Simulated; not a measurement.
# ZrO2 (P2_1/c): band gap by G0W0 on HSE06, part 2 of 2

How far does one-shot GW move the HSE06 gap of ZrO2 (P2_1/c)?

HSE06, then G0W0 on it, plane waves, PAW. Known limits of the many-body steps: finite bands, screening cutoff and k mesh; no spin-orbit coupling in G0W0.

So far. Step 2 (The starting point: HSE06): Over mesh and listed points the gap is 5.218 eV, from k = Γ to k = (-0.500, 0.000, 0.000). The least direct gap found is 5.294 eV, at k = (-0.500, 0.000, 0.000). Step 3 (The quasiparticle correction): Over 24 of 30 irreducible mesh points the G0W0 gap is 5.808 eV, from k = Γ to k = (-0.500, 0.000, 0.000). The HSE06 gap of this run on the mesh is 5.219 eV.

In doubt: masses and optical values from hybrid runs of this build are listed as unsure (step 3), which bears on the screening that GW takes from such a start.

## 4. Spin-orbit coupling

This run has two-component orbitals with spin-orbit coupling.

This step: DFT, HSE06 with spin-orbit coupling, plane waves, PAW.

input.yaml

```yaml
crystal:
  lattice:
    - [5.1487, 0.0, 0.0]
    - [0.0, 5.2023, 0.0]
    - [-0.8477618041, 0.0, 5.2551587544]
  atoms:
    - { symbol: Zr, position: [0.2762, 0.0397, 0.209] }
    - { symbol: Zr, position: [0.7238, 0.5397, 0.291] }
    - { symbol: Zr, position: [0.7238, 0.9603, 0.791] }
    - { symbol: Zr, position: [0.2762, 0.4603, 0.709] }
    - { symbol: O, position: [0.449, 0.7559, 0.4792] }
    - { symbol: O, position: [0.551, 0.2559, 0.0208] }
    - { symbol: O, position: [0.551, 0.2441, 0.5208] }
    - { symbol: O, position: [0.449, 0.7441, 0.9792] }
    - { symbol: O, position: [0.0694, 0.3315, 0.3463] }
    - { symbol: O, position: [0.9306, 0.8315, 0.1537] }
    - { symbol: O, position: [0.9306, 0.6685, 0.6537] }
    - { symbol: O, position: [0.0694, 0.1685, 0.8463] }
kpoints:
  mp_grid: { grid: [4, 4, 4] }
  band_path:
    path:
      - [0.0, 0.0, 0.0]
      - [0.0, 0.5, 0.0]
      - [0.0, 0.5, 0.5]
      - [0.0, 0.0, 0.5]
      - [-0.5, 0.0, 0.5]
      - [-0.5, 0.5, 0.5]
      - [-0.5, 0.5, 0.0]
      - [-0.5, 0.0, 0.0]
    npoints: 1
hamiltonian:
  xc: hse06
scf:
  occupations: { method: fixed }
  n_extra_bands: 16
magnetization:
  noncollinear: true
  spin_orbit: true
output:
  eigenvalues: true
```

Launch:

```sh
$ dft run input.yaml --threads 32 --pin off --max-ram 129024MiB --backend cuda --events-out ev --progress --plain --runs-dir out --devices 1 --max-vram 157GiB  # rebuilt from the run's record
```

Numbers of over 12 decimals in the logs are rounded to 6 here.

What it wrote:

```text
[...]
GPUs: using 1 of 1 available (devices: 1).
[...]
non-collinear run that drives no moment, with spin-orbit: no starting moment large enough to seed its density (crystal.atoms[].spin), no starting occupations that ask for one, no magnetisation constraint and no magnetic field, so the semilocal B_xc is pinned to zero
[...]
Crystal: 12 atoms, lattice volume = 140.760 Å³
Basis set: ecut = 420 eV, 2755 PW (Γ)
Bands: 112, of which v1, the nominal top of the filled ones, is band 96 counted from 1 (95 counted from 0)
Symmetry: 4 space group operations + 4 with time reversal
[...]
k-points: 30 of 64
Projection manifold: j_resolved (fully-relativistic pseudo-atomic orbitals)
[...]
SCF iter   1: F=—  HF=-21299.870664 eV  |F-HF|=—  |Δ(HF+E_count)|=         —  Δρ=5.56e-2  dr2=4.39e0  dr2_m=0.00e0 (ungated)  ethr=1.00e-1  |M|=0.00e0 ∫|m|=0.00e0 μB  |m|>n=0.0e0 m-floor=0.0e0 τ_xc=0.0e0  β_m=0.30  ⟨swp⟩=3.0  Hψ=13259  notcnv=0
[...]
SCF iter   2: F=—  HF=-21299.424651 eV  |F-HF|=—  |Δ(HF+E_count)|=   4.46e-1  Δρ=3.60e-2  dr2=1.25e0  dr2_m=0.00e0 (ungated)  ethr=4.57e-3  |M|=0.00e0 ∫|m|=0.00e0 μB  |m|>n=0.0e0 m-floor=0.0e0 τ_xc=0.0e0  β_m=0.42  ⟨swp⟩=3.0  Hψ=8846  notcnv=0
[...]
SCF iter   6: F=-21299.508126 eV  HF=-21299.508198 eV  |F-HF|=7.15e-5  |Δ(HF+E_count)|=   3.03e-3  Δρ=5.03e-4  dr2=2.16e-4  dr2_m=0.00e0 (ungated)  ethr=1.93e-5  |M|=0.00e0 ∫|m|=0.00e0 μB  |m|>n=0.0e0 m-floor=0.0e0 τ_xc=0.0e0  ⟨swp⟩=3.0  Hψ=8670  notcnv=0
SCF 1 stopped early in 6 iterations: F = -21299.508126 eV  dr2 = 2.16e-4
[...]
Projection manifold: j_resolved (fully-relativistic pseudo-atomic orbitals)
[...]
hybrid outer 1: dexx = +7.391e-2 eV, tail = 1.45e-4 eV
[...]
SCF 3 converged in 5 iterations: F = -21300.958425 eV  dr2 = 7.06e-9
[...]
E_vpaw       = -533.607189  (= ΣTr[D̂ρ^β])
  E_aug_tail   = 0.019776  (compensation charges beyond the density's cutoff)
  E_ewald      = -7035.190292
  E_core_change = -1.771527  (= ΣΔE_core)
  E_smearing   = -0.000000  (= −TS)
  E_closure    = 0.000000  (closes the sum)
  Σ components = -21300.958425   (vs F -21300.958425, Δ=0.00e0)
--- Band table (eV; the first three rows and the last of 30) ---
[...]
```

Wall time 40 s (1 × NVIDIA GB200 with 32 threads of Arm Neoverse V2, shared host); peak memory 5.1 GiB; 9.7 min of CPU time.

Numbers from this step:

```yaml
gap: 5.219 eV
valence_top_at: Γ
conduction_bottom_at: Y_2
least_direct_gap: 5.294 eV
exact_exchange_fraction: 0.25
```

Over mesh and listed points the gap is 5.219 eV, from k = Γ to k = (-0.500, 0.000, 0.000). The least direct gap found is 5.294 eV, at k = (-0.500, 0.000, 0.000). HSE06+SOC against HSE06: 5.219 − 5.218 = +0.001 eV, with the same mesh, set of files (read in its fully relativistic form for the spin-orbit run) and cutoff, and both edges at the same k points. The spin-orbit run sees mesh and listed points alone, so its gap is an upper bound: the coupling can move an edge off these points, and the change over the zone, its sign included where it is small, is not known.

## 5. The runs together

Each gap is the least one over the points named; times are wall times on shared hosts, not benchmarks. A G0W0 time includes the run's own self-consistent start. Runs with listed points see these and the mesh alone, so an edge that moves elsewhere is missed.

```
     level   mesh       files, cutoff  bands summed, screening                            points  gap (eV)  valence top       conduction bottom  least direct gap (eV)     time
     HSE06  4×4×4  soft_2 PAW, 420 eV                        -            mesh and listed points     5.218            Γ  (-0.500, 0.000, 0.000)                  5.294    9.4 s
 HSE06+SOC  4×4×4  soft_2 PAW, 420 eV                        -            mesh and listed points     5.219            Γ  (-0.500, 0.000, 0.000)                  5.294     40 s
G0W0@HSE06  4×4×4    hard PAW, 930 eV             1020, 210 eV  24 of 30 irreducible mesh points     5.808            Γ  (-0.500, 0.000, 0.000)                  5.887  6.4 min
```

Computed less measured, in eV, for the reports listed at the start; nothing is added to the computed values:

```csv
row,computed (eV),4.85 eV (2018),4.61 eV (2018)
"HSE06, gap",5.218,+0.368,+0.608
"HSE06+SOC, gap",5.219,+0.369,+0.609
"G0W0@HSE06, gap",5.808,+0.958,+1.198
"G0W0@HSE06, least direct gap",5.887,+1.037,+1.277
```

## 6. What came out

- HSE06 gap over mesh and listed points: 5.218 eV, from k = Γ to k = (-0.500, 0.000, 0.000)
- G0W0@HSE06 gap over 24 of 30 irreducible mesh points: 5.808 eV, from k = Γ to k = (-0.500, 0.000, 0.000)
- HSE06+SOC gap over mesh and listed points: 5.219 eV
- GW settings: 4×4×4 mesh, 972 empty bands, screening to 210 eV, hard PAW files
- known limits: finite bands, screening cutoff and k mesh; no spin-orbit coupling in G0W0

**Reading.** Over 24 of 30 irreducible mesh points the G0W0 gap is 5.808 eV, from k = Γ to k = (-0.500, 0.000, 0.000). The HSE06 gap of this run on the mesh is 5.219 eV. The two states that bound the G0W0 gap lie that far apart at the start, so the correction of the gap is 5.808 − 5.219 = +0.589 eV. The valence state moves by 9.258 − 9.412 = −0.154 eV and the conduction state by 15.066 − 14.631 = +0.435 eV, on the run's own scale; how far single levels stand from their limit in bands is not shown. Both edges that HSE06 shows over mesh and listed points lie at k points where levels were corrected. Levels at other points were not corrected, so a lower G0W0 gap elsewhere in the zone is not ruled out. No second run with other bands and screening cutoff is shown, so the distance to the basis limit is not known. On another start, G0W0@LDA runs of this series (4×4×4 mesh, hard PAW; not shown as steps) give 5.189 eV with 521 bands and 130 eV, 5.285 eV with 1020 bands and 210 eV and 5.363 eV with 1964 bands and 330 eV. G0W0 on other starts in this series, not shown as steps and not all at these settings: 5.285 eV on LDA (4×4×4, hard PAW, 1020 bands, 210 eV) and 6.037 eV on PBE0 (4×4×4, hard PAW, 1020 bands, 210 eV). HSE06+SOC against HSE06: 5.219 − 5.218 = +0.001 eV, with the same mesh, set of files (read in its fully relativistic form for the spin-orbit run) and cutoff, and both edges at the same k points. The spin-orbit run sees mesh and listed points alone, so its gap is an upper bound: the coupling can move an edge off these points, and the change over the zone, its sign included where it is small, is not known. What spin-orbit coupling does to the G0W0 levels was not computed, so no sum with the G0W0 gap is formed. Against experiment, G0W0@HSE06 at 5.808 eV lies +0.958 eV from 4.85 eV (2018) and +1.198 eV from 4.61 eV (2018). The reports themselves run from 4.61 eV to 4.85 eV. The differences hold parts that these runs do not separate: finite bands, cutoffs and mesh, points of the zone that were not corrected, the start of G0W0, spin-orbit coupling missing from it, static nuclei, no electron-hole attraction, and what each experiment reads as the gap. How much each gives is not known from the steps shown. The G0W0 runs are scalar-relativistic. No pair of G0W0 runs that differ in the mesh alone is shown (4×4×4 is a supercell whose nearest images lie 21 Å apart), so the error from the mesh is not known here. G0W0 is shown with one set of atomic data (hard PAW), so the error from the files is not known here.

[Paths, hosts, dates, memory and timing lines, banners, echoed tables and standing remarks are left out of the program output.]

[Logs are printed without paths, hosts, clocks, repeated set-up lines and the standing remarks that a program may print on its own settings, such as how far it seeks lower states.]

[Runs of the session that timed out or met a known fault of the program may be left out.]

[Cells called generated may have been cut or substituted from an entry of the Crystallography Open Database or the Materials Project.]

[Hosts, paths, dates, database ids (printed as entryN), source tags and the programs' standing remarks are cut or masked in the printed files.]

[Where an RPA ε∞ is given, it is that of the G0W0 mesh and is not shown converged in it. Names of k-points follow the symmetry that the program found, which can be lower than the space group named. Band edges on a path are those of the sampled points; other points can move an edge, and change direct to indirect where valleys lie close.]

[Hybrid gaps are those of their k-mesh and are not shown converged in it.]
